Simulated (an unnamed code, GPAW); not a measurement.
# Energy-loss spectra of GaO (model structure) at finite momentum

What would EELS show for GaO (model structure) at finite q? The cell was made here by substitution or stacking, whether or not such a phase is known. It was built so: All S replaced by O in the R-3m structure of GaS. The cell is first relaxed with the unnamed code.

Program: GPAW 26.7.0. Level of theory: DFT, LDA, plane-wave PAW (GPAW data sets), scalar-relativistic, RPA, finite momentum transfer. Results are calculated unless marked as measured.

Most raw output is cut from this account.

## (1) Set-up

The structure is trigonal, space group R-3m (No. 166). Conventional cell: a = 3.046 Å, b = 3.046 Å, c = 20.262 Å, α = 90.00°, β = 90.00°, γ = 120.00°. Nearest to Ga lie 3 O at 1.98 Å and 1 Ga at 2.06 Å. O has 3 Ga at 1.98 Å nearest. All S replaced by O in the R-3m structure of GaS. Farther neighbours and most contacts between anions are not listed.

## (2) Relaxation

The structure was built or cut out here, so it is relaxed before any spectrum is computed.

This step: DFT, LDA, plane-wave PAW, default files, scalar-relativistic, relaxation (unnamed code).

File input.yaml:

```yaml
crystal:
  lattice:
    - [1.52321626, 0.87942932, 6.75395473]
    - [-1.52321626, 0.87942932, 6.75395473]
    - [0.0, -1.75885864, 6.75395473]
  atoms:
    - { symbol: Ga, position: [0.05082419, 0.05082419, 0.05082419] }
    - { symbol: Ga, position: [0.94917581, 0.94917581, 0.94917581] }
    - { symbol: O, position: [0.76194813, 0.76194813, 0.76194813] }
    - { symbol: O, position: [0.23805187, 0.23805187, 0.23805187] }
kpoints:
  mp_grid: { grid: [9, 9, 9] }
scf:
  occupations: { method: fermi_dirac, width: 0.05 }
hamiltonian:
  xc: lda
output:
  forces: true
  stress: true
relax:
  f_tol: 0.02
  max_steps: 50
  cell: {}
```

Started as:

```
> dft run input.yaml --threads 1 --pin off --max-ram 4096MiB --backend cpu --events-out ev --progress --plain --runs-dir out
```

Elapsed: 60 s, on 1 thread of Arm Neoverse V2, shared host; peak memory 0.37 GiB.

Step by step:

```csv
step,energy less that of the first step (eV),largest force component (eV/Å),pressure (GPa),volume (Å³)
1,0.0000,7.2444,-0.03,54.28
2,-1.0708,1.9118,-5.66,53.90
3,-1.2339,0.7233,-1.01,51.68
4,-1.2694,0.1784,1.25,50.00
5,-1.2762,0.0284,0.78,49.80
6,-1.2787,0.0118,0.09,49.69
7,-1.2789,0.0124,0.07,49.66
8,-1.2788,0.0003,0.00,49.67
9*,-1.2685,0.0018,-0.38,49.67
10,-1.2716,0.0085,0.06,49.21
11,-1.2713,0.0013,0.01,49.27
12*,-1.2696,0.0011,-0.05,49.27
13,-1.2699,0.0012,0.01,49.22
14*,-1.2696,0.0011,0.00,49.22
```

Relaxation steps marked * repeat the geometry before them on a plane-wave basis chosen anew for their cell, so energy and pressure can jump there.

The run keeps the 12 symmetry operations that it works with, so distortions that break them were not tested.

```csv
"conventional cell, symmetrised",before,after,change
a (Å),3.046,3.060,+0.5 %
b (Å),3.046,3.060,+0.5 %
c (Å),20.262,18.206,-10.1 %
volume (Å³/atom),13.57,12.31,-9.3 %
```

The atoms that moved most (Å, as changes of fractional coordinates times the final cell):

```csv
atom,dx,dy,dz,length
Ga1,0.000,0.000,0.300,0.300
Ga2,0.000,0.000,-0.300,0.300
O4,0.000,0.000,-0.182,0.182
O3,0.000,0.000,0.182,0.182
```

Final coordinates:

```xyz
4
Lattice="1.5302 0.8834 6.0687 -1.5302 0.8834 6.0687 0.0000 -1.7669 6.0687" Properties=species:S:1:pos:R:3 pbc="T T T"
Ga    0.0000    0.0000    1.2256
Ga    0.0000    0.0000   16.9804
O     0.0000    0.0000   14.0538
O     0.0000    0.0000    4.1522
```

The relaxation ends with a largest force component of 0.0011 eV/Å and a pressure of 0.00 GPa.

## (3) Ground state

First the ground state: is it a metal or has it a gap?

This step: DFT, LDA, plane-wave PAW (GPAW data sets), scalar-relativistic, ground state (GPAW 26.7.0).

File gs.py:

```python
from ase import Atoms
from ase.dft.bandgap import bandgap
from gpaw import GPAW, PW, FermiDirac

atoms = Atoms(['Ga', 'Ga', 'O', 'O'],
              cell=[[1.53017598, 0.88344751, 6.06866107],
                    [-1.53017598, 0.88344751, 6.06866107],
                    [0.00000000, -1.76689503, 6.06866107]],
              scaled_positions=[[0.06731633, 0.06731633, 0.06731633],
                                [0.93268367, 0.93268367, 0.93268367],
                                [0.77193253, 0.77193253, 0.77193253],
                                [0.22806747, 0.22806747, 0.22806747]],
              pbc=[True, True, True])
atoms.calc = GPAW(mode=PW(400), xc='LDA', kpts={'size': (8, 8, 8), 'gamma': True},
                  occupations=FermiDirac(0.05), maxiter=150, txt='gs.txt')
print('energy (eV)', atoms.get_potential_energy())
print('Fermi level (eV)', atoms.calc.get_fermi_level())
print('valence electrons', atoms.calc.get_number_of_electrons())
print('gap (eV)', bandgap(atoms.calc, output=None)[0])
print('direct gap (eV)', bandgap(atoms.calc, direct=True, output=None)[0])
atoms.calc.write('gs.gpw')
```

Started as:

```
> OMP_NUM_THREADS=1 python gs.py
```

Numbers from this step:

```
energy                 : -21.08 eV
Fermi energy           : 5.678 eV
gap on the k-mesh      : 0.7052 eV
direct gap on the mesh : 0.7052 eV
electrons              : 18
```

There is a gap, 0.71 eV on this mesh (points off the mesh can give less).

## (4) Bands for the response

The response needs many more empty bands than the density does.

This step: DFT, LDA, plane-wave PAW (GPAW data sets), scalar-relativistic, bands at fixed density (GPAW 26.7.0).

File nscf.py:

```python
from ase.dft.bandgap import bandgap
from gpaw import GPAW, FermiDirac

calc = GPAW('gs.gpw').fixed_density(kpts={'size': (10, 10, 10), 'gamma': True}, nbands=41, convergence={'bands': 35},
                                    occupations=FermiDirac(0.001), txt='nscf.txt')
print('gap (eV)', bandgap(calc, output=None)[0])
print('direct gap (eV)', bandgap(calc, direct=True, output=None)[0])
print('top band over the Fermi level (eV)', min(calc.get_eigenvalues(kpt=k)[34] for k in range(len(calc.get_ibz_k_points()))) - calc.get_fermi_level())
calc.write('full.gpw', mode='all')
```

Started as:

```
> OMP_NUM_THREADS=1 python nscf.py
```

## (5) Loss at finite momentum

The inverse dielectric function at finite momentum is what electrons and inelastic X-rays measure.

This step: DFT, LDA, plane-wave PAW (GPAW data sets), scalar-relativistic, RPA, finite momentum transfer (GPAW 26.7.0).

File eels.py:

```python
import numpy as np
from gpaw.response.df import DielectricFunction

df = DielectricFunction('full.gpw', frequencies={'type': 'nonlinear', 'domega0': 0.03, 'omega2': 8},
                        ecut=50,
                        eta=0.2,
                        nbands=35,
                        txt='df.txt')
for i, q_c in enumerate([[0.0000000000, 0.1000000000, 0.0000000000], [0.0000000000, 0.2000000000, 0.0000000000], [0.0000000000, 0.4000000000, 0.0000000000], [0.0000000000, 0.5000000000, 0.0000000000]]):
    df.get_eels_spectrum(xc='RPA', q_c=np.array(q_c), filename=f'eels_{i}.csv')
```

Started as:

```
> OMP_NUM_THREADS=1 python eels.py
```

Numbers from this step:

- centre of weight of the strongest loss peak in the window: 21.66 eV

The loss function −Im 1/ε(q,E) has structure finer than the step of the table below, so its rows give means over 1 eV, whole bins alone (the curve runs from 0 to 27.5 eV). Peaks (eV: height): q = 0.24 Å⁻¹ 22.0: 2.05; q = 0.48 Å⁻¹ 22.2: 1.93; q = 0.96 Å⁻¹ 18.5: 1.03, 22.2: 1.24; q = 1.20 Å⁻¹ 18.6: 0.871, 22.2: 0.940, 24.5: 0.937.

The momentum lies along (-0.86, 0.49, 0.14); shown as far as the bands summed reach, 27 eV; sum at mesh points, not converged in k. Table of loss function −Im 1/ε(q,E) by energy loss; means over each step:

```
energy loss (eV)  q = 0.24 Å⁻¹  q = 0.48 Å⁻¹  q = 0.96 Å⁻¹  q = 1.20 Å⁻¹
               1       0.00392       0.00323       0.00174       0.00137
               2       0.00981       0.00946       0.00698       0.00525
               3        0.0290        0.0303        0.0231        0.0176
               4        0.0853        0.0781        0.0552        0.0408
               5         0.132         0.111        0.0796        0.0638
               6         0.139         0.129        0.0860        0.0732
               7         0.162         0.148        0.0837        0.0747
               8         0.191         0.163         0.100        0.0700
               9         0.227         0.218         0.147         0.115
              10         0.212         0.218         0.182         0.156
              11         0.302         0.278         0.249         0.223
              12         0.408         0.365         0.284         0.265
              13         0.470         0.435         0.333         0.299
              14         0.470         0.480         0.402         0.342
              15         0.524         0.532         0.518         0.460
              16         0.732         0.690         0.623         0.560
              17         0.886         0.848         0.673         0.603
              18          1.05          1.00         0.897         0.758
              19          1.47          1.34         0.954         0.777
              20          1.51          1.27         0.913         0.717
              21          1.75          1.55          1.01         0.812
              22          2.02          1.86          1.20         0.906
              23          1.78          1.74          1.14         0.857
              24          1.41          1.37          1.13         0.871
              25          1.16          1.12          1.07         0.895
              26         0.931         0.895         0.879         0.818
```

## (6) Results

| Quantity | Value |
| --- | --- |
| centre of weight of the strongest loss peak in the window (loss at finite momentum, q = 0.24 per Å) | 21.7 eV |

What this shows: At q = 0.24 Å⁻¹ the loss function has distinct maxima near 19.3 eV and 22.0 eV. Heights and fine structure depend on the k-mesh and the broadening typed. The window ends at 27 eV, and stronger loss can lie above it. Excitons are missing, and the LDA gap shifts the onset of loss.

[Machine, clock and banner lines and Python warnings are left out of the logs.]

[Logs are printed without paths, hosts, clocks, repeated set-up lines and the standing remarks that a program may print on its own settings, such as how far it seeks lower states.]

[Hosts, paths, dates, database ids (printed as entryN), source tags and the programs' standing remarks are cut or masked in the printed files.]
